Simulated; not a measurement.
# C_Al in AlN (F-43m), charge +1

One charge state (+1) of a substitutional impurity in AlN (F-43m), run in a cell of 54 host atoms with 1 Al taken out and 1 C put in.

Main program and level: unnamed code; plane-wave PAW DFT, r2SCAN; relaxation and single points of a defect supercell at fixed charge in a uniform background.

## Step 1: Starting point

The cell holds 54 atoms: 26 Al, 27 N and 1 C. Cell: a = 9.269 Å, b = 9.269 Å, c = 9.269 Å, α = 60.0°, β = 60.0°, γ = 60.0°. It derives from AlN (space group F-43m). Nearest the centre at fractional (0.333, 0.667, 0.667): C35 at 0.00 Å, N34 at 1.89 Å, N30 at 1.89 Å, N18 at 1.89 Å, N36 at 1.89 Å, Al23 at 3.09 Å, Al31 at 3.09 Å, Al5 at 3.09 Å. The cell carries charge +1.

Coordinates:

```xyz
54
Lattice="0.0000 6.5542 6.5542 6.5542 0.0000 6.5542 6.5542 6.5542 0.0000" Properties=species:S:1:pos:R:3 pbc="T T T"
Al    0.0000    0.0000    0.0000
N     1.0924    1.0924    1.0924
Al    2.1847    2.1847    0.0000
N     3.2771    3.2771    1.0924
Al    4.3695    4.3695    0.0000
N     5.4618    5.4618    1.0924
Al    2.1847    0.0000    2.1847
N     3.2771    1.0924    3.2771
Al    4.3695    2.1847    2.1847
N     5.4618    3.2771    3.2771
Al    6.5542    4.3695    2.1847
N     7.6466    5.4618    3.2771
Al    4.3695    0.0000    4.3695
N     5.4618    1.0924    5.4618
Al    6.5542    2.1847    4.3695
N     7.6466    3.2771    5.4618
Al    8.7389    4.3695    4.3695
N     9.8313    5.4618    5.4618
Al    0.0000    2.1847    2.1847
N     1.0924    3.2771    3.2771
Al    2.1847    4.3695    2.1847
N     3.2771    5.4618    3.2771
Al    4.3695    6.5542    2.1847
N     5.4618    7.6466    3.2771
Al    2.1847    2.1847    4.3695
N     3.2771    3.2771    5.4618
Al    4.3695    4.3695    4.3695
N     5.4618    5.4618    5.4618
Al    6.5542    6.5542    4.3695
N     7.6466    7.6466    5.4618
Al    4.3695    2.1847    6.5542
N     5.4618    3.2771    7.6466
Al    6.5542    4.3695    6.5542
N     7.6466    5.4618    7.6466
C     8.7389    6.5542    6.5542
N     9.8313    7.6466    7.6466
Al    0.0000    4.3695    4.3695
N     1.0924    5.4618    5.4618
Al    2.1847    6.5542    4.3695
N     3.2771    7.6466    5.4618
Al    4.3695    8.7389    4.3695
N     5.4618    9.8313    5.4618
Al    2.1847    4.3695    6.5542
N     3.2771    5.4618    7.6466
Al    4.3695    6.5542    6.5542
N     5.4618    7.6466    7.6466
Al    6.5542    8.7389    6.5542
N     7.6466    9.8313    7.6466
Al    4.3695    4.3695    8.7389
N     5.4618    5.4618    9.8313
Al    6.5542    6.5542    8.7389
N     7.6466    7.6466    9.8313
Al    8.7389    8.7389    8.7389
N     9.8313    9.8313    9.8313
```

Screening for the image-charge correction: ε∞ = 4.64, ε0 = 8.51, computed on the host (DFPT, PBEsol, on the r2SCAN cell), and a cell off the functional's own equilibrium shifts the ionic part.

The cell's shortest repeat is 9.3 Å.

## Step 2: Relaxing the atoms, r2SCAN

Random displacements of about 0.05 Å break the site symmetry at the start, so that the relaxation can reach a distorted minimum if there is one. Forces are taken at one point at (¼, ¼, ¼). The cell holds 1 electron fewer than the neutral one, with a uniform background that keeps it neutral on the whole.

Input file qp1.relax/input.yaml:

```yaml
crystal:
  lattice:
    - [0.0, 6.55418986, 6.55418986]
    - [6.55418986, 0.0, 6.55418986]
    - [6.55418986, 6.55418986, 0.0]
  atoms:
    - { symbol: Al, position: [0.0, 0.0, 0.0] }
    - { symbol: "N", position: [0.08333333, 0.08333333, 0.08333333] }
    - { symbol: Al, position: [0.0, 0.0, 0.33333333] }
    - { symbol: "N", position: [0.08333333, 0.08333333, 0.41666667] }
    - { symbol: Al, position: [0.0, 0.0, 0.66666667] }
    - { symbol: "N", position: [0.08333333, 0.08333333, 0.75] }
    - { symbol: Al, position: [0.0, 0.33333333, 0.0] }
    - { symbol: "N", position: [0.08333333, 0.41666667, 0.08333333] }
    - { symbol: Al, position: [0.0, 0.33333333, 0.33333333] }
    - { symbol: "N", position: [0.08333333, 0.41666667, 0.41666667] }
    - { symbol: Al, position: [0.0, 0.33333333, 0.66666667] }
    - { symbol: "N", position: [0.08333333, 0.41666667, 0.75] }
    - { symbol: Al, position: [0.0, 0.66666667, 0.0] }
    - { symbol: "N", position: [0.08333333, 0.75, 0.08333333] }
    - { symbol: Al, position: [0.0, 0.66666667, 0.33333333] }
    - { symbol: "N", position: [0.08333333, 0.75, 0.41666667] }
    - { symbol: Al, position: [0.0, 0.66666667, 0.66666667] }
    - { symbol: "N", position: [0.08333333, 0.75, 0.75] }
    - { symbol: Al, position: [0.33333333, 0.0, 0.0] }
    - { symbol: "N", position: [0.41666667, 0.08333333, 0.08333333] }
    - { symbol: Al, position: [0.33333333, 0.0, 0.33333333] }
    - { symbol: "N", position: [0.41666667, 0.08333333, 0.41666667] }
    - { symbol: Al, position: [0.33333333, 0.0, 0.66666667] }
    - { symbol: "N", position: [0.41666667, 0.08333333, 0.75] }
    - { symbol: Al, position: [0.33333333, 0.33333333, 0.0] }
    - { symbol: "N", position: [0.41666667, 0.41666667, 0.08333333] }
    - { symbol: Al, position: [0.33333333, 0.33333333, 0.33333333] }
    - { symbol: "N", position: [0.41666667, 0.41666667, 0.41666667] }
    - { symbol: Al, position: [0.33333333, 0.33333333, 0.66666667] }
    - { symbol: "N", position: [0.41666667, 0.41666667, 0.75] }
    - { symbol: Al, position: [0.33333333, 0.66666667, 0.0] }
    - { symbol: "N", position: [0.41666667, 0.75, 0.08333333] }
    - { symbol: Al, position: [0.33333333, 0.66666667, 0.33333333] }
    - { symbol: "N", position: [0.41666667, 0.75, 0.41666667] }
    - { symbol: C, position: [0.33333333, 0.66666667, 0.66666667] }
    - { symbol: "N", position: [0.41666667, 0.75, 0.75] }
    - { symbol: Al, position: [0.66666667, 0.0, 0.0] }
    - { symbol: "N", position: [0.75, 0.08333333, 0.08333333] }
    - { symbol: Al, position: [0.66666667, 0.0, 0.33333333] }
    - { symbol: "N", position: [0.75, 0.08333333, 0.41666667] }
    - { symbol: Al, position: [0.66666667, 0.0, 0.66666667] }
    - { symbol: "N", position: [0.75, 0.08333333, 0.75] }
    - { symbol: Al, position: [0.66666667, 0.33333333, 0.0] }
    - { symbol: "N", position: [0.75, 0.41666667, 0.08333333] }
    - { symbol: Al, position: [0.66666667, 0.33333333, 0.33333333] }
    - { symbol: "N", position: [0.75, 0.41666667, 0.41666667] }
    - { symbol: Al, position: [0.66666667, 0.33333333, 0.66666667] }
    - { symbol: "N", position: [0.75, 0.41666667, 0.75] }
    - { symbol: Al, position: [0.66666667, 0.66666667, 0.0] }
    - { symbol: "N", position: [0.75, 0.75, 0.08333333] }
    - { symbol: Al, position: [0.66666667, 0.66666667, 0.33333333] }
    - { symbol: "N", position: [0.75, 0.75, 0.41666667] }
    - { symbol: Al, position: [0.66666667, 0.66666667, 0.66666667] }
    - { symbol: "N", position: [0.75, 0.75, 0.75] }
  host:
    repeats: [3, 3, 3]
    atoms:
      - { symbol: Al, position: [0.0, 0.0, 0.0] }
      - { symbol: "N", position: [0.25, 0.25, 0.25] }
total_charge: 1
basis:
  ecutwfc: 500
  xc_grid: 2
hamiltonian:
  xc: r2scan
  pseudopotentials: { kind: paw, paw: { folder: soft_1 } }
kpoints:
  mp_grid: { grid: [1, 1, 1], shift: [0.25, 0.25, 0.25] }
scf:
  occupations: { method: fixed }
  max_iter: 60
output:
  forces: true
  charged_corrections:
    epsilon: 4.64
    static_epsilon: 8.51
    defect_position: [0.333333, 0.666667, 0.666667]
relax:
  f_tol: 0.02
  max_steps: 80
  random_displacement: { amplitude: 0.05, seed: 195 }
checkpoint:
  write: "../qp1.relax.run"
  compress: false
  write_wavefunctions: true
  write_every: 100000
```

Run with:

```
$ dft run input.yaml --threads 4 --pin off --max-ram 7536MiB --backend cpu --events-out ev --progress --plain --runs-dir out
```

Numbers of over 12 decimals in the logs are rounded to 6 here.

What it wrote:

```text
[... repeated set-up lines and file paths are left out, and long positions are rounded to six places ...]
Engine: dft, aarch64-unknown-linux-gnu
Pseudopotentials: kind: paw
Pseudopotential: Al, paw, valence charge 3, recommended cutoff 500 eV (meta_gga), soft_1/Al.paw
Pseudopotential: N, paw, valence charge 5, recommended cutoff 500 eV (meta_gga), soft_1/N.paw
Pseudopotential: C, paw, valence charge 4, recommended cutoff 500 eV (meta_gga), soft_1/C.paw
Functional definition: r2SCAN
  parameter k0 = 0.174
  parameter k1 = 0.065
  parameter a1 = 4.9479
  exchange = r2scan_x(k0 = k0, k1 = k1, a1 = a1)
  correlation = r2scan_c
Crystal: 54 atoms, lattice volume = 563.102 Å³
Basis set: ecut = 500 eV, 14331 PW (Γ), exchange–correlation on 144×144×144 points (8 copies of the dense FFT grid, shifted against one another)
Bands: 162, of which v1, the nominal top of the filled ones, is band 108 counted from 1 (107 counted from 0)
Symmetry: 1 space group operations
k-points: 1
Non-local potential: Al, projectors of the file, l = 0: 2, l = 1: 2, l = 2: 1
Non-local potential: N, projectors of the file, l = 0: 2, l = 1: 2, l = 2: 1
Non-local potential: C, projectors of the file, l = 0: 2, l = 1: 2, l = 2: 1
PAW form: soft (Blöchl's): semilocal exchange-correlation on the pseudo side does not see the compensation charge
PAW frozen core: Al, regenerated for the run's functional (the file was generated under x = pbe(κ = 0.804, μ = 0.219515), c = pbe(β = 0.066725))
PAW frozen core: N, regenerated for the run's functional (the file was generated under x = pbe(κ = 0.804, μ = 0.219515), c = pbe(β = 0.066725))
PAW frozen core: C, regenerated for the run's functional (the file was generated under x = pbe(κ = 0.804, μ = 0.219515), c = pbe(β = 0.066725))
PAW one-centre angular grid: Al, 302 points (default); XC on 160 Gauss nodes
PAW one-centre angular grid: N, 302 points (default); XC on 160 Gauss nodes
PAW one-centre angular grid: C, 302 points (default); XC on 219 of its mesh's 2255 points in the sphere
Initial density: superposition of atomic densities (chi_scale 0.1, normalization cell, long waves kept (reshape's long-wave potential 0.14 eV rms))
Initial wavefunctions: pseudopotential atomic-orbital guess
Functional: x = r2scan, c = r2scan; τ floored in thin density (d = 2e-4 eV/Å³)
SCF iter   1: F=—  HF=-24808.470898 eV  |F-HF|=—  |Δ(HF+E_count)|=         —  Δρ=1.44e-1  dr2=1.51e2  dr2_τ=1.54e1  ethr=3.10e-3  ⟨swp⟩=5.0  Hψ=531  notcnv=0  defer=52
preconditioner: auto → Resta (q_TF=auto, 2.326 Å⁻¹)  ε∞=3.3  [insulator: Δε(μ)=4.358 eV  Ē_g=15.138 eV  n_scr=112 (ndim 8)  ℏωp=23.0 eV  f_vac=0.000  ε∞_Penn≈3.3]
SCF iter   2: F=—  HF=-24771.581511 eV  |F-HF|=—  |Δ(HF+E_count)|=    3.69e1  Δρ=5.22e-2  dr2=1.04e1  dr2_τ=3.50e0  ethr=3.10e-3  ⟨swp⟩=3.0  Hψ=329  notcnv=0  defer=50
SCF iter   3: F=—  HF=-24773.823735 eV  |F-HF|=—  |Δ(HF+E_count)|=    2.24e0  Δρ=2.70e-2  dr2=2.82e0  dr2_τ=2.08e-1  ethr=3.10e-3  ⟨swp⟩=2.0  Hψ=255  notcnv=0  defer=50
SCF iter   4: F=—  HF=-24774.206642 eV  |F-HF|=—  |Δ(HF+E_count)|=   3.83e-1  Δρ=1.18e-2  dr2=9.73e-1  dr2_τ=1.40e-1  ethr=1.31e-3  ⟨swp⟩=3.0  Hψ=256  notcnv=0  defer=52
SCF iter   5: F=—  HF=-24774.047586 eV  |F-HF|=—  |Δ(HF+E_count)|=   1.59e-1  Δρ=1.87e-3  dr2=1.22e-2  dr2_τ=1.16e-3  ethr=4.50e-4  ⟨swp⟩=3.0  Hψ=198  notcnv=0  defer=52
SCF iter   6: F=—  HF=-24774.050363 eV  |F-HF|=—  |Δ(HF+E_count)|=   2.78e-3  Δρ=5.51e-4  dr2=1.87e-3  dr2_τ=1.74e-4  ethr=5.66e-6  ⟨swp⟩=3.0  Hψ=223  notcnv=0  defer=52
SCF iter   7: F=—  HF=-24774.050110 eV  |F-HF|=—  |Δ(HF+E_count)|=   2.52e-4  Δρ=2.01e-4  dr2=2.43e-4  dr2_τ=2.66e-5  ethr=8.65e-7  ⟨swp⟩=2.0  Hψ=272  notcnv=0  defer=52
SCF iter   8: F=—  HF=-24774.050096 eV  |F-HF|=—  |Δ(HF+E_count)|=   1.42e-5  Δρ=4.62e-5  dr2=1.11e-5  dr2_τ=1.70e-6  ethr=1.12e-7  ⟨swp⟩=2.0  Hψ=220  notcnv=0  defer=52
SCF iter   9: F=-24774.050096 eV  HF=-24774.050096 eV  |F-HF|=5.33e-7  |Δ(HF+E_count)|=   5.74e-8  Δρ=1.61e-5  dr2=1.25e-6  dr2_τ=2.06e-7  ethr=4.63e-9  ⟨swp⟩=3.0  Hψ=382  notcnv=0
SCF 1 converged in 9 iterations: F = -24774.050096 eV  dr2 = 1.25e-6
  greatest PAW one-centre occupation: 0.803 electrons in one spin orbital (limit 2), on the N atom at site 35 (counted from 0), in its partial waves of l = 0
relax step   1: F+E_penalty+E_count = -24774.05009573 eV  Δ(F+E_penalty+E_count) = +0.000e0 eV  max|allowed force component| = 2.901e0 eV/Å  Δτ_max = 0.0000 Å  (9 SCF iters, dr2 threshold 1.00e-5 eV, accepted)
[... the SCF cycles and remarks between the steps are left out from here to the last step ...]
relax step   2: F+E_penalty+E_count = -24776.63967091 eV  Δ(F+E_penalty+E_count) = -2.590e0 eV  max|allowed force component| = 2.109e0 eV/Å  Δτ_max = 0.1385 Å  (6 SCF iters, dr2 threshold 1.00e-4 eV, accepted)
relax step   3: F+E_penalty+E_count = -24778.34405244 eV  Δ(F+E_penalty+E_count) = -1.704e0 eV  max|allowed force component| = 4.772e-1 eV/Å  Δτ_max = 0.1951 Å  (6 SCF iters, dr2 threshold 1.00e-4 eV, accepted)
relax step   4: F+E_penalty+E_count = -24778.39916209 eV  Δ(F+E_penalty+E_count) = -5.511e-2 eV  max|allowed force component| = 9.787e-2 eV/Å  Δτ_max = 0.0230 Å  (5 SCF iters, dr2 threshold 1.42e-5 eV, accepted)
relax step   5: F+E_penalty+E_count = -24778.40216547 eV  Δ(F+E_penalty+E_count) = -3.003e-3 eV  max|allowed force component| = 5.602e-2 eV/Å  Δτ_max = 0.0078 Å  (5 SCF iters, dr2 threshold 5.99e-7 eV, accepted)
SCF iter   1: F=—  HF=-24778.402833 eV  |F-HF|=—  |Δ(HF+E_count)|=         —  Δρ=2.41e-4  dr2=2.37e-4  dr2_τ=5.38e-4  ethr=7.04e-7  ⟨swp⟩=4.0  Hψ=323  notcnv=0  defer=51
SCF iter   2: F=—  HF=-24778.402814 eV  |F-HF|=—  |Δ(HF+E_count)|=   1.89e-5  Δρ=1.20e-4  dr2=5.22e-5  dr2_τ=2.37e-6  ethr=1.10e-7  ⟨swp⟩=2.0  Hψ=211  notcnv=0  defer=50
SCF iter   3: F=—  HF=-24778.402578 eV  |F-HF|=—  |Δ(HF+E_count)|=   2.36e-4  Δρ=3.01e-5  dr2=4.23e-6  dr2_τ=8.04e-7  ethr=2.42e-8  ⟨swp⟩=2.0  Hψ=220  notcnv=0  defer=50
SCF iter   4: F=—  HF=-24778.402578 eV  |F-HF|=—  |Δ(HF+E_count)|=   1.69e-7  Δρ=9.37e-6  dr2=4.21e-7  dr2_τ=3.89e-8  ethr=1.96e-9  ⟨swp⟩=2.0  Hψ=220  notcnv=0  defer=50
SCF iter   5: F=-24778.402578 eV  HF=-24778.402578 eV  |F-HF|=1.55e-8  |Δ(HF+E_count)|=   6.93e-8  Δρ=2.85e-6  dr2=4.87e-8  dr2_τ=6.79e-9  ethr=4.63e-11  ⟨swp⟩=4.0  Hψ=461  notcnv=0
SCF 6 converged in 5 iterations: F = -24778.402578 eV  dr2 = 4.87e-8
relax step   6: F+E_penalty+E_count = -24778.40257774 eV  Δ(F+E_penalty+E_count) = -4.123e-4 eV  max|allowed force component| = 1.440e-2 eV/Å  Δτ_max = 0.0042 Å  (5 SCF iters, accepted)
NSCF: frozen V_eff on 1 k-points
the band table was solved once a step of the walk had ended and its energy, with any forces and stress, was formed, with the checks that follow a solve (972 applications of the Hamiltonian). They found nothing against the state; [...]
iter 1 solved again at ethr=2.26e-11 eV; its pass at ethr=3.10e-3 eV (dr2=4.88e-8 eV) is discarded
SCF iter   1: F=—  HF=-24778.402578 eV  |F-HF|=—  |Δ(HF+E_count)|=         —  Δρ=2.85e-6  dr2=4.87e-8  dr2_τ=6.79e-9  ethr=2.26e-11  ⟨swp⟩=1.0  Hψ=453  notcnv=0
SCF iter   2: F=-24778.402578 eV  HF=-24778.402578 eV  |F-HF|=1.88e-9  |Δ(HF+E_count)|=   1.48e-9  Δρ=1.31e-6  dr2=1.12e-8  dr2_τ=8.97e-10  ethr=2.26e-11  ⟨swp⟩=3.0  Hψ=382  notcnv=0
SCF 7 converged in 2 iterations: F = -24778.402578 eV  dr2 = 1.12e-8
NSCF: frozen V_eff on 1 k-points
the band table was solved once a step of the walk had ended and its energy, with any forces and stress, was formed, with the checks that follow a solve (624 applications of the Hamiltonian). They found nothing against the state; [...]
SCF converged after 2 iterations
Free energy (F): -24778.402578 eV
Harris-Foulkes:  -24778.402578 eV  (|F-HF|=1.88e-9)
Internal energy: -24778.402578 eV  (E = F + TS)
E sigma→0 (E₀):  -24778.402578 eV
Fermi energy:    6.646321 eV
--- Per-component energies (eV) ---
  E_band       = 279.518371
  E_kinetic    = 4282.858526
  E_local      = -5897.292735  (includes V_loc(G=0)·N_el)
  E_nonlocal   = 1181.831790
  E_hartree    = 2194.552685
  E_xc         = -2589.495735
  E_vxc        = -3185.039733  (∫ρ·V_xc dr)
  E_paw        = -15955.654149  (= ΣΔE_a)
  E_vpaw       = -662.568176  (= ΣTr[D̂ρ^β])
  E_aug_tail   = -0.000192  (compensation charges beyond the density's cutoff)
  E_vtau       = 170.623694  (kinetic-family band-sum trace: ∫τ·v_τ [+ j·A + Jᵃ·Aᵃ] dr)
  E_ewald      = -7992.816934
  E_core_change = -2.385834  (= ΣΔE_core)
  E_smearing   = -0.000000  (= −TS)
  E_closure    = 0.000000  (closes the sum)
  E_deformation_potential = 16.972882  (in the stress; not in F)
  Σ components = -24778.402578   (vs F -24778.402578, Δ=0.00e0)
--- Forces (eV/Å), atoms counted from 1 ---
  atom   1  Al    -0.00131398    -0.00203075    -0.00196443
  atom   2  N      0.00118853    -0.00002128     0.00027741
  [... 2 atoms left out ...]
  atom   5  Al    -0.00225894     0.00118883    -0.00340729
  [... 7 atoms left out ...]
  atom  13  Al     0.00227561     0.00028122    -0.00053407
  [... 4 atoms left out ...]
  atom  18  N     -0.00221403     0.00704435     0.00627113
  [... 4 atoms left out ...]
  atom  23  Al    -0.00685662     0.00273055    -0.00625023
  [... 6 atoms left out ...]
  atom  30  N      0.00918940     0.00232349     0.00279941
  atom  31  Al    -0.00264529    -0.00338288     0.00063574
  [... 2 atoms left out ...]
  atom  34  N      0.00044193     0.00454879     0.00314787
  atom  35  C     -0.00720434    -0.01460173    -0.01133589
  atom  36  N      0.00229994     0.00318474     0.00205110
  [... 16 atoms left out ...]
  atom  53  Al     0.00191545    -0.00859894    -0.00890011
  [... 1 atom left out ...]
  max |Σ_I F_I| component: 1.57e-2 eV/Å
--- Charged-cell corrections in eV (Makov–Payne, q = +1.000 e, ε = 8.510) ---
  F (periodic)     = -24778.402578  (uncorrected; the corrections below are reported, never added to it)
  E_corr1          = +0.295917  (monopole, q²α_M/2εL)
  F Makov-Payne    = -24778.106661  (F + E_corr1; no measured alignment; for a localised charge, not one spread in a band: unchecked)
  no potential alignment in this run, which stands beside a crystal: run the host's input off dft write-host-input, and read the two finished runs by dft place-levels (neither reads a slab, a wire or a sheet, whose cell leaves a vacuum)
--- Band table (eV) ---
  k-point 0: bands = ["-10.6708", "-8.7283", "-8.1197", "-7.8591", [... 154 left out ...] "17.8365", "17.9055", "17.9698", "17.9705"]
--- Relaxed structure (6 steps of the walk, 6 accepted, 0 SCFs on fresh bases) ---
  F+E_penalty+E_count = -24778.40257774 eV   max|allowed force component| = 1.440e-2 eV/Å
  atoms:
    - { symbol: Al, position: [-0.000671, 0.000925, 0.000836] }
    - { symbol: N, position: [0.083228, 0.083879, 0.083793] }
    [... 2 atoms left out ...]
    - { symbol: Al, position: [0.006175, -0.000579, 0.664169] }
    [... 7 atoms left out ...]
    - { symbol: Al, position: [0.006238, 0.664274, -0.000781] }
    [... 4 atoms left out ...]
    - { symbol: N, position: [0.122456, 0.737696, 0.737563] }
    [... 4 atoms left out ...]
    - { symbol: Al, position: [0.330534, -0.000524, 0.664141] }
    [... 6 atoms left out ...]
    - { symbol: N, position: [0.404002, 0.456203, 0.737519] }
    - { symbol: Al, position: [0.330569, 0.664241, -0.000716] }
    [... 2 atoms left out ...]
    - { symbol: N, position: [0.403966, 0.737664, 0.456114] }
    - { symbol: C, position: [0.333392, 0.667001, 0.666872] }
    - { symbol: N, position: [0.403680, 0.737361, 0.737222] }
    [... 16 atoms left out ...]
    - { symbol: Al, position: [0.665806, 0.664256, 0.664104] }
    [... 1 atom left out ...]
```

Run time: 50 s. Hardware: 4 threads of Arm Neoverse V1, shared host; peak memory 1.2 GiB.

The steps of the relaxation:

```
step  energy less that of the first step (eV)  largest force component (eV/Å)
   1                                   0.0000                          2.9010
   2                                  -2.5896                          2.1086
   3                                  -4.2940                          0.4772
   4                                  -4.3491                          0.0979
   5                                  -4.3521                          0.0560
   6                                  -4.3525                          0.0144
```

The atoms that moved most (Å, from the sites as typed, ahead of the random displacement, the mean shift of all atoms taken out):

```csv
atom,dx,dy,dz,length
N34,0.173,0.173,-0.167,0.296
N30,0.173,-0.167,0.173,0.296
N36,-0.171,-0.171,-0.171,0.296
N18,-0.167,0.173,0.173,0.296
Al31,-0.025,-0.025,-0.037,0.051
Al23,-0.024,-0.037,-0.025,0.051
Al53,-0.037,-0.025,-0.024,0.051
Al29,0.021,-0.037,0.021,0.048
```

The largest force component ends at 0.0144 eV/Å, within the tolerance of 0.02 eV/Å. The energy fell by 4.35 eV, counted from the randomly displaced start.

Neighbours of C35 at the end:

```csv
atom,distance (Å)
N34,1.595
N30,1.595
N18,1.596
N36,1.597
Al31,3.055
Al53,3.056
Al23,3.056
Al47,3.056
Al21,3.056
Al13,3.057
Al51,3.057
Al25,3.057
Al5,3.057
Al29,3.059
Al33,3.059
Al17,3.059
```

[end of part 1 of 2]

[Logs are printed without paths, hosts, clocks, repeated set-up lines and the standing remarks that a program may print on its own settings, such as how far it seeks lower states.]

[Hosts, paths, dates, database ids (printed as entryN), source tags and the programs' standing remarks are cut or masked in the printed files.]

[A defect's name tells the site on which it was built; relaxed atoms can leave that site.]

[For some hosts the program warned that the k-mesh of the response run may be too coarse for force constants and the static dielectric constant; such warnings are not shown here.]
